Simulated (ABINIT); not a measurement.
# Te2W (P6_3/mmc): G0W0 in ABINIT against the screening cutoff in the self-energy

Wanted: the cheapest screening cutoff in the self-energy that holds the gap of Te2W (P6_3/mmc).

Main program and level: ABINIT 10.8.3; PBEsol and many-body steps on it, plane waves.

### Step 1. The structure

It takes space group P6_3/mmc (No. 194, hexagonal). Conventional cell: a = 3.562 Å, b = 3.562 Å, c = 14.847 Å, α = 90.00°, β = 90.00°, γ = 120.00°. Te has 3 W at 2.73 Å nearest. W has 6 Te at 2.73 Å nearest. Farther neighbours and most contacts between anions are not listed.

The cell and positions are those that the Materials Project relaxed with its own functionals (PBE, PBE+U or r2SCAN), kept fixed. Spin-orbit coupling is left out unless a step names it.

### Step 2. Screening, 3×3×1 mesh, 416 bands, screening to 176.9 eV

This step: ABINIT 10.8.3; RPA screening on PBEsol, plane waves, norm-conserving pseudopotentials.

The RPA dielectric matrix is built and inverted for each q.

Input file run.abi:

```
acell 3*1.0 Angstrom
rprim 
  3.561546647824 -0.000000000006 0.000000000000
  -1.780773323907 3.084389873782 0.000000000000
  0.000000000000 0.000000000000 14.847225700000
ntypat 2
znucl 52 74
natom 6
typat 1 1 1 1 2 2
xred 
  0.333333333333 0.666666666667 0.870815100000
  0.666666666667 0.333333333333 0.129184900000
  0.666666666667 0.333333333333 0.370815100000
  0.333333333333 0.666666666667 0.629184900000
  0.333333333333 0.666666666667 0.250000000000
  0.666666666667 0.333333333333 0.750000000000
pp_dirpath "pseudos"
pseudos "Te.upf, W.upf"
ecut 34
ngkpt 3 3 1
nshiftk 1
shiftk 0 0 0
kptopt 1
chksymbreak 0
istwfk *1
occopt 1
irdwfk 1
optdriver 3
nband 416
ecuteps 6.5
inclvkb 2
awtr 1
symchi 1
indata_prefix "in"
outdata_prefix "out"
tmpdata_prefix "tmp"
```

On the command line:

```console
$ OMP_NUM_THREADS=1 mpirun -n 4 abinit run.abi > log
```

The log of the run:

```text
.Version 10.8.3 of ABINIT. v10.8.2 released Aug 2026.

 Symmetries : space group P6_3/m m c (#194); Bravais hP (primitive hexag.)
[... echo of the input left out ...]
== DATASET  1 ==================================================================
-   mpi_nproc: 4, omp_nthreads: 1 (-1 if OMP is not activated)

--- !DatasetInfo
iteration_state: {dtset: 1, }
dimensions: {natom: 6, nkpt: 3, mband: 416, nsppol: 1, nspinor: 1, nspden: 1, mpw: 10443, }
cutoff_energies: {ecut:  34.0, pawecutdg:  -1.0, }
electrons: {nelect:   9.20000000E+01, charge:   0.00000000E+00, occopt:   1.00000000E+00, tsmear:   1.00000000E-02, }

 SCREENING: Calculation of the susceptibility and dielectric matrices

 Based on a program developped by R.W. Godby, V. Olevano, G. Onida, and L. Reining.
 Incorporated in ABINIT by V. Olevano, G.-M. Rignanese, and M. Torrent.
.Using double precision arithmetic ; gwpc =  8

[... cell and pseudopotentials left out ...]
--------------------------------------------------------------------------------

 ==== K-mesh for the wavefunctions ====
 Number of points in the irreducible wedge :     3
[... list of points left out ...]
 Together with 24 symmetry operations and time-reversal symmetry
 yields     9 points in the full Brillouin Zone.

 ==== Q-mesh for the screening function ====
 Number of points in the irreducible wedge :     3
[... list of points left out ...]
 Together with 24 symmetry operations and time-reversal symmetry
 yields     9 points in the full Brillouin Zone.

 setmesh: FFT mesh size selected  =    24x   24x  108
          total number of points  =        62208

 vcoul_init : cutoff-mode = AUXILIARY_FUNCTION
 q-points for optical limit:   1
     1)      0.000010    0.000020    0.000030

- screening: taking advantage of time-reversal symmetry
- Maximum band index for partially occupied states nbvw = 46
- Remaining bands to be divided among processors   nbcw = 370
- Number of bands treated by each node ~92

 Number of electrons calculated from density =   92.0000; Expected =   92.0000
 average of density, n =  0.083587
 r_s =    1.4188
 omega_plasma =   27.8885 [eV]

 calculating chi0 at frequencies [eV] :
  1    0.000000E+00    0.000000E+00
  2    0.000000E+00    2.788846E+01

--------------------------------------------------------------------------------
  q-point number  1        q = ( 0.000000, 0.000000, 0.000000) [r.l.u.]
--------------------------------------------------------------------------------
[... chi0 elements left out ...]
 For q-point:  0.000010 0.000020 0.000030
  dielectric constant =  27.5155
  dielectric constant without local fields =  32.0601

  Average fulfillment of the sum rule on Im[epsilon] for q-point    1 :    104.51  [%]
[... wings left out ...]
  q-point number  2        q = ( 0.333333, 0.000000, 0.000000) [r.l.u.]
--------------------------------------------------------------------------------
[... chi0 elements left out ...]
  Average fulfillment of the sum rule on Im[epsilon] for q-point    2 :     98.80  [%]

 [... 1 further q-points ...]
```

Run time: 2.4 min. Hardware: 4 MPI ranks of AMD EPYC 9R45, shared host; peak memory 2.8 GiB; 9.6 min of CPU time.

This step gave:

```yaml
eps_infinity_with_local_fields_on_this_mesh_along_the_program_s_q_direction: 27.52
the_same_without_local_fields: 32.06
plasma_frequency: 27.89 eV
plane_waves_in_the_screening_matrix: 849
```

Local fields lower ε∞ by 14 %. On a Γ-centred mesh this coarse the value itself is usually too large, while a short band sum pulls it down.

### Step 3. 0.7 Ha

This step: G0W0 on PBEsol, plane waves, norm-conserving pseudopotentials.

run.abi, as its differences from that of step 2:

```diff
@@ -27,8 +27,17 @@
 irdwfk 1
-optdriver 3
+optdriver 4
 nband 416
-ecuteps 6.5
-inclvkb 2
-awtr 1
-symchi 1
+gwcalctyp 0
+ecutsigx 34
+symsigma 1
+nkptgw 2
+kptgw 
+  0.3333333333 0.3333333333 0.0000000000
+  0.0000000000 0.0000000000 0.0000000000
+bdgw 
+  45 48
+  45 48
+ecuteps 0.7
+irdscr 1
+ppmodel 1
 indata_prefix "in"
```

The log of the run:

```text
.Version 10.8.3 of ABINIT. v10.8.2 released Aug 2026.

 Symmetries : space group P6_3/m m c (#194); Bravais hP (primitive hexag.)
[... echo of the input left out ...]
== DATASET  1 ==================================================================
-   mpi_nproc: 4, omp_nthreads: 1 (-1 if OMP is not activated)

--- !DatasetInfo
iteration_state: {dtset: 1, }
dimensions: {natom: 6, nkpt: 3, mband: 416, nsppol: 1, nspinor: 1, nspden: 1, mpw: 10443, }
cutoff_energies: {ecut:  34.0, pawecutdg:  -1.0, }
electrons: {nelect:   9.20000000E+01, charge:   0.00000000E+00, occopt:   1.00000000E+00, tsmear:   1.00000000E-02, }

 SIGMA: Calculation of the GW corrections

 Based on a program developped by R.W. Godby, V. Olevano, G. Onida, and L. Reining.
 Incorporated in ABINIT by V. Olevano, G.-M. Rignanese, and M. Torrent.
.Using double precision arithmetic ; gwpc =  8

[... cell and pseudopotentials left out ...]
--------------------------------------------------------------------------------

 ==== K-mesh for the wavefunctions ====
 Number of points in the irreducible wedge :     3
[... list of points left out ...]
 Together with 24 symmetry operations and time-reversal symmetry
 yields     9 points in the full Brillouin Zone.

 ==== Q-mesh for screening function ====
 Number of points in the irreducible wedge :     3
[... list of points left out ...]
 Together with 24 symmetry operations and time-reversal symmetry
 yields     9 points in the full Brillouin Zone.

 vcoul_init : cutoff-mode = AUXILIARY_FUNCTION
 q-points for optical limit:   1
     1)      0.000010    0.000020    0.000030
 setmesh: FFT mesh size selected  =    32x   32x  150
          total number of points  =       153600

 Number of electrons calculated from density =   92.0000; Expected =   92.0000
 average of density, n =  0.083587
 r_s =    1.4188
 omega_plasma =   27.8885 [eV]

 === KS Band Gaps ===
  >>>> For spin  1
   Minimum direct gap =   0.9399 [eV], located at k-point      :   0.3333  0.3333  0.0000
   Fundamental gap    =   0.9399 [eV], Top of valence bands at :   0.3333  0.3333  0.0000
                                       Bottom of conduction at :   0.3333  0.3333  0.0000
 SIGMA fundamental parameters:
 PLASMON POLE MODEL  1
 number of plane-waves for SigmaX                10399
 number of plane-waves for SigmaC and W             41
 number of plane-waves for wavefunctions         10399
 number of bands                                   416
 number of independent spin polarizations            1
 number of spinorial components                      1
 number of k-points in IBZ                           3
 number of q-points in IBZ                           3
 number of symmetry operations                      24
 number of k-points in BZ                            9
 number of q-points in BZ                            9
 number of frequencies for dSigma/dE                 9
 frequency step for dSigma/dE [eV]                0.25
 number of omega for Sigma on real axis              0
 max omega for Sigma on real axis  [eV]           0.00
 zcut for avoiding poles [eV]                     0.10

 EPSILON^-1 parameters (SCR file):
 dimension of the eps^-1 matrix on file            849
 dimension of the eps^-1 matrix used                41
 number of plane-waves for wavefunctions         10399
 number of bands                                   416
 number of q-points in IBZ                           3
 number of frequencies                               2
 number of real frequencies                          1
 number of imag frequencies                          1

 matrix elements of self-energy operator (all in [eV])

 Perturbative Calculation

--- !SelfEnergy_ee
iteration_state: {dtset: 1, }
kpoint     : [   0.333,    0.333,    0.000, ]
spin       : 1
KS_gap     :    0.940
QP_gap     :    1.541
Delta_QP_KS:    0.601
data: !SigmaeeData |
     Band     E0 <VxcDFT>   SigX SigC(E0)      Z dSigC/dE  Sig(E)    E-E0       E
       45   7.170 -14.377 -15.387   1.514   0.801  -0.249 -13.974   0.403   7.573
       46   7.325 -14.879 -15.850   1.524   0.801  -0.249 -14.437   0.443   7.767
       47   8.264 -15.555 -10.612  -3.632   0.796  -0.257 -14.511   1.044   9.308
       48   8.264 -15.555 -10.612  -3.632   0.796  -0.257 -14.511   1.044   9.308

--- !SelfEnergy_ee
iteration_state: {dtset: 1, }
kpoint     : [   0.000,    0.000,    0.000, ]
spin       : 1
KS_gap     :    3.025
QP_gap     :    2.901
Delta_QP_KS:   -0.124
data: !SigmaeeData |
     Band     E0 <VxcDFT>   SigX SigC(E0)      Z dSigC/dE  Sig(E)    E-E0       E
       45   6.480 -13.801 -14.633   1.286   0.799  -0.252 -13.438   0.363   6.843
       46   7.256 -15.013 -15.555   1.126   0.800  -0.249 -14.545   0.468   7.723
       47  10.281 -13.981 -10.385  -3.172   0.812  -0.232 -13.637   0.344  10.625
       48  10.281 -13.981 -10.385  -3.172   0.812  -0.232 -13.637   0.344  10.625

== END DATASET(S) ==============================================================
================================================================================

 -outvars: echo values of variables after computation  --------
           etotal      0.0000000000E+00
            nband         416
             nkpt           3
          spgroup         194
 [... the other variables as echoed above ...]

 Calculation completed.
```

The job ended after 6.8 s (4 MPI ranks; peak memory 1.1 GiB; 26 s of CPU time).

Numbers from this step:

```yaml
g0w0_gap_on_the_points_computed: 1.541 eV
starting_gap_on_the_mesh: 0.9399 eV
k_of_the_valence_top: 0.3333, 0.3333, 0
k_of_the_conduction_bottom: 0.3333, 0.3333, 0
z_at_the_valence_top: 0.801
z_at_the_conduction_bottom: 0.796
least_direct_g0w0_gap_on_the_computed_points: 1.541 eV
```

### Step 4. 1.3 Ha

run.abi, as its differences from that of step 3:

```diff
@@ -39,3 +39,3 @@
   45 48
-ecuteps 0.7
+ecuteps 1.3
 irdscr 1
```

The log of the run:

```text
.Version 10.8.3 of ABINIT. v10.8.2 released Aug 2026.

 Symmetries : space group P6_3/m m c (#194); Bravais hP (primitive hexag.)
[... echo of the input left out ...]
== DATASET  1 ==================================================================
-   mpi_nproc: 4, omp_nthreads: 1 (-1 if OMP is not activated)

--- !DatasetInfo
iteration_state: {dtset: 1, }
dimensions: {natom: 6, nkpt: 3, mband: 416, nsppol: 1, nspinor: 1, nspden: 1, mpw: 10443, }
cutoff_energies: {ecut:  34.0, pawecutdg:  -1.0, }
electrons: {nelect:   9.20000000E+01, charge:   0.00000000E+00, occopt:   1.00000000E+00, tsmear:   1.00000000E-02, }

 SIGMA: Calculation of the GW corrections

 Based on a program developped by R.W. Godby, V. Olevano, G. Onida, and L. Reining.
 Incorporated in ABINIT by V. Olevano, G.-M. Rignanese, and M. Torrent.
.Using double precision arithmetic ; gwpc =  8

[... cell and pseudopotentials left out ...]
--------------------------------------------------------------------------------

 ==== K-mesh for the wavefunctions ====
 Number of points in the irreducible wedge :     3
[... list of points left out ...]
 Together with 24 symmetry operations and time-reversal symmetry
 yields     9 points in the full Brillouin Zone.

 ==== Q-mesh for screening function ====
 Number of points in the irreducible wedge :     3
[... list of points left out ...]
 Together with 24 symmetry operations and time-reversal symmetry
 yields     9 points in the full Brillouin Zone.

 vcoul_init : cutoff-mode = AUXILIARY_FUNCTION
 q-points for optical limit:   1
     1)      0.000010    0.000020    0.000030
 setmesh: FFT mesh size selected  =    32x   32x  150
          total number of points  =       153600

 Number of electrons calculated from density =   92.0000; Expected =   92.0000
[...]
number of omega for Sigma on real axis              0
 max omega for Sigma on real axis  [eV]           0.00
 zcut for avoiding poles [eV]                     0.10

 EPSILON^-1 parameters (SCR file):
 dimension of the eps^-1 matrix on file            849
 dimension of the eps^-1 matrix used                81
 number of plane-waves for wavefunctions         10399
 number of bands                                   416
 number of q-points in IBZ                           3
 number of frequencies                               2
 number of real frequencies                          1
 number of imag frequencies                          1

 matrix elements of self-energy operator (all in [eV])

 Perturbative Calculation

--- !SelfEnergy_ee
iteration_state: {dtset: 1, }
kpoint     : [   0.333,    0.333,    0.000, ]
spin       : 1
KS_gap     :    0.940
QP_gap     :    1.489
Delta_QP_KS:    0.549
data: !SigmaeeData |
     Band     E0 <VxcDFT>   SigX SigC(E0)      Z dSigC/dE  Sig(E)    E-E0       E
       45   7.170 -14.377 -15.387   1.161   0.786  -0.272 -14.259   0.119   7.288
       46   7.325 -14.879 -15.850   1.167   0.786  -0.273 -14.725   0.155   7.479
       47   8.264 -15.555 -10.612  -4.043   0.782  -0.279 -14.851   0.704   8.968
[...]
--- !SelfEnergy_ee
iteration_state: {dtset: 1, }
kpoint     : [   0.000,    0.000,    0.000, ]
spin       : 1
KS_gap     :    3.025
QP_gap     :    2.915
Delta_QP_KS:   -0.110
data: !SigmaeeData |
     Band     E0 <VxcDFT>   SigX SigC(E0)      Z dSigC/dE  Sig(E)    E-E0       E
[...]
47  10.281 -13.981 -10.385  -3.471   0.800  -0.250 -13.881   0.100  10.380
       48  10.281 -13.981 -10.385  -3.471   0.800  -0.250 -13.881   0.100  10.380

== END DATASET(S) ==============================================================
================================================================================

 -outvars: echo values of variables after computation  --------
           etotal      0.0000000000E+00
            nband         416
             nkpt           3
          spgroup         194
 [... the other variables as echoed above ...]

 Calculation completed.
```

The job ended after 7.3 s (4 MPI ranks; peak memory 1.1 GiB).

Numbers from this step:

| Quantity | Value |
| --- | --- |
| G0W0 gap on the points computed | 1.489 eV |
| starting gap on the mesh | 0.9399 eV |
| k of the valence top | 0.3333, 0.3333, 0 |
| k of the conduction bottom | 0.3333, 0.3333, 0 |
| Z at the valence top | 0.786 |
| Z at the conduction bottom | 0.782 |
| least direct G0W0 gap on the computed points | 1.489 eV |

### Step 5. 2.3 Ha

The self-energy is evaluated for the states that the input lists, and the levels follow from it, in one-shot runs by the linearised quasiparticle equation.

run.abi, as its differences from that of step 4:

```diff
@@ -39,3 +39,3 @@
   45 48
-ecuteps 1.3
+ecuteps 2.3
 irdscr 1
```

The log of the run:

```text
.Version 10.8.3 of ABINIT. v10.8.2 released Aug 2026.

 Symmetries : space group P6_3/m m c (#194); Bravais hP (primitive hexag.)
[... echo of the input left out ...]
== DATASET  1 ==================================================================
-   mpi_nproc: 4, omp_nthreads: 1 (-1 if OMP is not activated)

--- !DatasetInfo
iteration_state: {dtset: 1, }
dimensions: {natom: 6, nkpt: 3, mband: 416, nsppol: 1, nspinor: 1, nspden: 1, mpw: 10443, }
cutoff_energies: {ecut:  34.0, pawecutdg:  -1.0, }
[...]
Band     E0 <VxcDFT>   SigX SigC(E0)      Z dSigC/dE  Sig(E)    E-E0       E
[...]
47  10.281 -13.981 -10.385  -3.657   0.794  -0.260 -14.030  -0.049  10.232
       48  10.281 -13.981 -10.385  -3.657   0.794  -0.260 -14.030  -0.049  10.232

== END DATASET(S) ==============================================================
================================================================================

 -outvars: echo values of variables after computation  --------
           etotal      0.0000000000E+00
            nband         416
             nkpt           3
          spgroup         194
 [... the other variables as echoed above ...]

 Calculation completed.
```

The job ended after 9.5 s (4 MPI ranks; peak memory 1.4 GiB; 37 s of CPU time).

This step gave:

- G0W0 gap on the points computed: 1.488 eV
- starting gap on the mesh: 0.9399 eV
- k of the valence top: 0.3333, 0.3333, 0
- k of the conduction bottom: 0.3333, 0.3333, 0
- least direct G0W0 gap on the computed points: 1.488 eV

The gap on the mesh goes from 0.94 eV to 1.49 eV, a correction of +0.55 eV.

### Step 6. 3.2 Ha

run.abi, as its differences from that of step 5:

```diff
@@ -39,3 +39,3 @@
   45 48
-ecuteps 2.3
+ecuteps 3.2
 irdscr 1
```

The log of the run:

```text
.Version 10.8.3 of ABINIT. v10.8.2 released Aug 2026.

 Symmetries : space group P6_3/m m c (#194); Bravais hP (primitive hexag.)
[... echo of the input left out ...]
== DATASET  1 ==================================================================
-   mpi_nproc: 4, omp_nthreads: 1 (-1 if OMP is not activated)

--- !DatasetInfo
iteration_state: {dtset: 1, }
dimensions: {natom: 6, nkpt: 3, mband: 416, nsppol: 1, nspinor: 1, nspden: 1, mpw: 10443, }
cutoff_energies: {ecut:  34.0, pawecutdg:  -1.0, }
[...]
Band     E0 <VxcDFT>   SigX SigC(E0)      Z dSigC/dE  Sig(E)    E-E0       E
[...]
47  10.281 -13.981 -10.385  -3.765   0.790  -0.266 -14.115  -0.134  10.147
       48  10.281 -13.981 -10.385  -3.765   0.790  -0.266 -14.115  -0.134  10.147

== END DATASET(S) ==============================================================
================================================================================

 -outvars: echo values of variables after computation  --------
           etotal      0.0000000000E+00
            nband         416
             nkpt           3
          spgroup         194
 [... the other variables as echoed above ...]

 Calculation completed.
```

It took 15 s on 4 MPI ranks; peak memory 1.5 GiB; 58 s of CPU time.

This step gave:

* G0W0 gap on the points computed: 1.486 eV
* starting gap on the mesh: 0.9399 eV
* k of the valence top: 0.3333, 0.3333, 0
* k of the conduction bottom: 0.3333, 0.3333, 0
* least direct G0W0 gap on the computed points: 1.486 eV

Against the run before, the gap moves by −0.002 eV.

(Part 1 of 2 ends here.)

[Paths, hosts, dates, memory and timing lines, banners, echoed tables and standing remarks are left out of the program output.]

[Logs are printed without paths, hosts, clocks, repeated set-up lines and the standing remarks that a program may print on its own settings, such as how far it seeks lower states.]

[Runs of the session that timed out or met a known fault of the program may be left out.]

[Hosts, paths, dates, database ids (printed as entryN), source tags and the programs' standing remarks are cut or masked in the printed files.]

[G0W0 gaps are taken among the corrected bands and points alone; a level outside them can change the order at an edge.]

[Where the unnamed code stands beside ABINIT at settings called matched, ABINIT's density can come from a denser mesh and the files from another edition; pairs whose starting gaps differed by over 0.03 eV were left out, so agreement reads better than it is.]
